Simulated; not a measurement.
## Glassy 67SiO2-33BaO (mol %) (131 atoms): a reference run and its variants

Density of this cell: 3.58 g/cm³. The cell holds 131 atoms: 33 Si, 16 Ba and 82 O. Its edges and angles: a = 12.713 Å, b = 12.713 Å, c = 12.713 Å, α = 90.0°, β = 90.0°, γ = 90.0°. 131 atoms (33 Si, 16 Ba, 82 O) placed at random at 3.48 g/cm³, melted at 4000 K for 10 ps at fixed volume with the Morse and Coulomb pair potential with partial charges (Pedone, Malavasi, Menziani, Cormack and Segre, J. Phys. Chem. B 110, 11780 (2006)). Quenched from 4000 K to 300 K at 50 K/ps and fixed volume, held 10 ps at zero pressure, then minimised at fixed cell.

Geometry: as built.

Reference run: Kohn-Sham DFT, PBE, PAW (set soft_2), plane waves, cutoff 420 eV, Γ point, fixed occupations.

| Item | Value |
| --- | --- |
| r.m.s. force component | 0.9708 eV/Å |
| pressure | 4.441 GPa |
| gap (highest filled to lowest empty level) | 2.766 eV |
| SCF cycles | 9 |
| time | 62 s on 4 threads of Arm Neoverse V1, shared host |

Variants, in no order:
A. k-mesh 2×2×2
B. support functions medium
C. cutoff 250 eV

Q: Order the variants from the smallest to the largest r.m.s. change of the forces.

B, A, C.

| variant | Δ force, r.m.s. (meV/Å) | share of r.m.s. force (%) |
| --- | --- | --- |
| B. support functions medium | 0.738 | 0.076 |
| A. k-mesh 2×2×2 | 1.38 | 0.142 |
| C. cutoff 250 eV | 143 | 14.7 |

[Hosts, paths, dates, database ids (printed as entryN), source tags and the programs' standing remarks are cut or masked in the printed files.]
